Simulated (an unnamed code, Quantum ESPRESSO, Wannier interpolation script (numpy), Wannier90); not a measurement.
# Fe4N: anomalous Hall and Nernst conductivities from Wannier functions, part 2 of 2

Aim: the intrinsic anomalous Hall and Nernst conductivities of Fe4N, and how far they are converged.

Quantum ESPRESSO and Wannier90; PBE, plane waves, spinors with spin–orbit coupling; Wannier interpolation.

So far. Step 9 (Interpolation on dense meshes): On the meshes from coarse to fine the spin Hall component z:xy at 300 K reads -2, -19 and -22 (hbar/e) S/cm. The value is small, and the last step changes it by about 3.

### 9. Interpolation on dense meshes (continued)

Touching points found near the Fermi energy:

| k1 | k2 | k3 | lower band of the model | E - EF (eV) | Chern number (0: line or unresolved) |
| --- | --- | --- | --- | --- | --- |
| -0.2951 | -0.3413 | 0 | 37 | -0.028 | 0 |
| 0.2067 | -0.1767 | 0.2146 | 36 | 0.063 | 0 |
| 0.2212 | 0.2251 | 0.2156 | 36 | 0.068 | 0 |
| -0.0031 | -0.0068 | 0.0152 | 38 | 0.16 | 0 |
| -0.33 | -0.3181 | -0.3336 | 36 | -0.072 | 0 |
| 0.238 | -0.27 | -0.0953 | 38 | 0.032 | 0 |
| -0.3498 | -0.2922 | 3.00e-4 | 37 | -0.029 | 0 |
| 0.2866 | 0.2327 | -0.0882 | 38 | 0.031 | 0 |
| 0.2349 | 0.2876 | -0.0864 | 38 | 0.029 | 0 |
| -0.2182 | -0.3579 | -0.0038 | 38 | 0.044 | 0 |
| -0.2788 | 0.2331 | -0.0932 | 38 | 0.033 | 0 |
| 0.4512 | -0.1547 | 0.4986 | 37 | -0.036 | 0 |
| 0.2014 | -0.2295 | -0.1469 | 38 | 0.075 | 0 |
| 0.2983 | 0.3213 | -0.0016 | 37 | -0.021 | 0 |
| -0.4077 | -0.1743 | -0.0027 | 38 | 0.116 | 0 |
| -0.4298 | 0.1593 | -0.1166 | 37 | 0.163 | 0 |
| 0.4297 | -0.1606 | -0.1141 | 37 | 0.16 | 0 |
| -0.1611 | -0.4321 | -0.1134 | 37 | 0.157 | 0 |
| -0.3016 | 0.1282 | 0.1851 | 37 | 0.055 | 0 |
| -0.2851 | 0.4074 | -0.2801 | 38 | 0.025 | 1 |
| 0.3154 | 0.3158 | -0.048 | 36 | -0.031 | 0 |
| -0.2264 | 0.2012 | -0.149 | 38 | 0.076 | 0 |
| -0.1987 | -0.1967 | 0.1679 | 37 | 0.059 | 0 |
| -0.1281 | -0.3074 | 0.1842 | 37 | 0.058 | 0 |
| -0.1277 | 0.3547 | 0.1516 | 38 | 0.111 | 0 |
| -0.0479 | 0.0441 | 0.232 | 38 | 0.171 | 0 |
| 0.0371 | 0.1531 | -0.172 | 38 | 0.158 | 0 |
| -0.1688 | 0.0177 | 0.1449 | 38 | 0.173 | 0 |
| -0.1815 | -0.1853 | -0.2724 | 37 | 0.071 | 0 |
| 0 | 0.4978 | -0.2775 | 37 | -0.079 | 0 |
| -0.3268 | -0.3209 | -0.3092 | 37 | -0.017 | 0 |
| -0.3235 | -0.3244 | -0.0397 | 36 | -0.042 | 0 |
| -0.3192 | 0.3186 | -0.0446 | 36 | -0.036 | 0 |
| 0.277 | 0.1478 | -0.195 | 37 | 0.054 | 0 |
| -0.3199 | 0.3172 | 0.0442 | 36 | -0.038 | 0 |
| 0.1462 | 0.3206 | -0.1594 | 37 | 0.075 | 0 |
| 0.0071 | 0.4971 | -0.4996 | 36 | -0.004 | 0 |
| -0.102 | 0.2555 | -0.2554 | 38 | 0.035 | 0 |
| -0.29 | 0.361 | -0.0013 | 37 | -0.035 | 0 |
| 0.492 | 0.4987 | -0.1277 | 37 | 0.031 | 0 |

Lorentzian half width 0.2 eV; sound only where both levels lie in the frozen window. The interband conductivity by photon energy:

| photon energy (eV) | Re xx = Re yy (S/cm) | Re zz (S/cm) | Re xy (S/cm) | Im xy (S/cm) |
| --- | --- | --- | --- | --- |
| 0.0000 | 4275 | 4289 | -489 | 0 |
| 0.2500 | 4029 | 4050 | -355 | -158 |
| 0.5000 | 4228 | 4259 | -289 | -152 |
| 0.7500 | 4279 | 4303 | -266 | -190 |
| 1.0000 | 4860 | 4865 | -210 | -225 |
| 1.2500 | 4881 | 4882 | -145 | -230 |
| 1.5000 | 4524 | 4523 | -107 | -215 |
| 1.7500 | 4433 | 4431 | -69 | -200 |
| 2.0000 | 4399 | 4394 | -53 | -168 |
| 2.2500 | 4742 | 4737 | -70 | -163 |
| 2.5000 | 5422 | 5416 | -59 | -185 |
| 2.7500 | 5926 | 5920 | -32 | -204 |
| 3.0000 | 6312 | 6311 | 23 | -204 |
| 3.2500 | 6168 | 6171 | 55 | -163 |
| 3.5000 | 5845 | 5846 | 63 | -130 |
| 3.7500 | 5448 | 5449 | 59 | -102 |
| 4.0000 | 5301 | 5297 | 47 | -92 |
| 4.2500 | 5162 | 5158 | 46 | -89 |
| 4.5000 | 4938 | 4936 | 54 | -85 |
| 4.7500 | 4755 | 4752 | 58 | -63 |
| 5.0000 | 4845 | 4843 | 46 | -51 |
| 5.2500 | 5173 | 5175 | 28 | -51 |
| 5.5000 | 5003 | 5006 | 25 | -70 |
| 5.7500 | 5021 | 5026 | 49 | -77 |
| 6.0000 | 5041 | 5047 | 69 | -63 |

### 10. Spin Hall conductivity by postw90

postw90 gives one component by its own formula, as a check of size and sign.

The input, w.win:

```
(the same file with)
berry = true
berry_task = shc
shc_method = qiao
berry_kmesh = 20 20 20
shc_alpha = 1
shc_beta = 2
shc_gamma = 3
kubo_adpt_smr = false
kubo_smr_fixed_en_width = 0.1
fermi_energy_min = 18.1060
fermi_energy_max = 20.1060
fermi_energy_step = 0.1
```

Launch:

```bash
$ OMP_NUM_THREADS=1 mpirun -n 16 postw90.x w > shc.out
```

T = 0 K, mesh [20, 20, 20]. Table of spin Hall conductivity, z:xy by shift of the Fermi energy, zero at the Fermi energy typed for the model:

| shift of the Fermi energy (eV) | spin Hall conductivity, z:xy ((hbar/e) S/cm) |
| --- | --- |
| -1.000 | 79 |
| -0.900 | 206 |
| -0.800 | 69.8 |
| -0.700 | -65.1 |
| -0.600 | -85.5 |
| -0.500 | -108 |
| -0.400 | -54.3 |
| -0.300 | -48 |
| -0.200 | -42.2 |
| -0.100 | -137 |
| 0.000 | -34.8 |
| 0.100 | -142 |
| 0.200 | -110 |
| 0.300 | -138 |
| 0.400 | -93.2 |
| 0.500 | -137 |
| 0.600 | 7.6 |
| 0.700 | -99.8 |
| 0.800 | -150 |
| 0.900 | -156 |
| 1.000 | -67.5 |

The scan is centred on the Fermi energy typed for the model. At zero temperature and on this coarse mesh it is a rough check: at zero shift it gives -34.8, and the dense sum at 300 K gave -22.5 for this component. The two also damp close pairs of states differently (0.1 and 0.02 eV), which matters where spin–orbit splittings are that small.

### 11. A check by hand

The volume an atom is 9.92 Å³, and its cube root, d = 2.15 Å, serves as a length scale. One conductance quantum over that length gives (e²/h)/d = 3.874×10⁻⁵ S / 2.15×10⁻⁸ cm = 1802 S/cm. The computed -1264 S/cm is -0.70 of that. For a sample with a resistivity of 50 μΩ cm (σ = 2×10⁴ S/cm, a value assumed for the example) the Hall angle would be -1264/20000 = -6.3 %.

### 12. What came out

```
state                                                     : ferromagnetic
anomalous Hall conductivity at 300 K (yz, zx, xy)         : 0, 0, -1264 S/cm
anomalous Nernst conductivity at 300 K                    : 0, 0, -2.5 A/(m K), in doubt
spin Hall conductivity z:xy (spin:current,field) at 300 K : -22 (hbar/e) S/cm
Wannier functions                                         : 80, miss along the path 7.1 meV r.m.s. near the Fermi energy
```

What this shows: At 300 K the intrinsic Hall conductivity along the spin axis is -1264 S/cm. The spin Hall conductivity z:xy is -22 (hbar/e) S/cm (in doubt, see below). In doubt: the Nernst value (not converged in the mesh) and the spin Hall value (on the coarsest mesh the averaging over the point group removed a part that isn't small against it). A shift of the Fermi energy by ±0.1 eV moves the largest component between -1532 and -883 S/cm, so doping, disorder or another functional can change it much. The curvature on the map reaches about 141 Å². The search found 1 touching points with a Chern number within 0.2 eV of the Fermi energy; their charges sum to +1, so the list is not whole. In the results only the spin Hall component with the spin along the moments is given; where spin–orbit splittings are small, it also hangs on the damping of close pairs (0.02 eV here). Only the intrinsic part is computed; wherever there are carriers, scattering adds side-jump and skew parts of either sign. The typed magnetic state was kept; it was not shown to be the lowest, and a real sample may order otherwise. The cell comes from a database of computed structures and need not be a phase that has been made.

[Logs and program files are shortened in this print: banners, set-up blocks, solver, clock and traceback lines can be left out without a mark of their own.]

[Logs are printed without paths, hosts, clocks, repeated set-up lines and the standing remarks that a program may print on its own settings, such as how far it seeks lower states.]

[Hosts, paths, dates, database ids (printed as entryN), source tags and the programs' standing remarks are cut or masked in the printed files.]

[Where a cell is said to come from a database of computed structures, the database is the Materials Project.]

[Lattice constants of own cells that a recipe calls measured were typed without a cited source.]

[This study's Quantum ESPRESSO runs used version 7.5.]
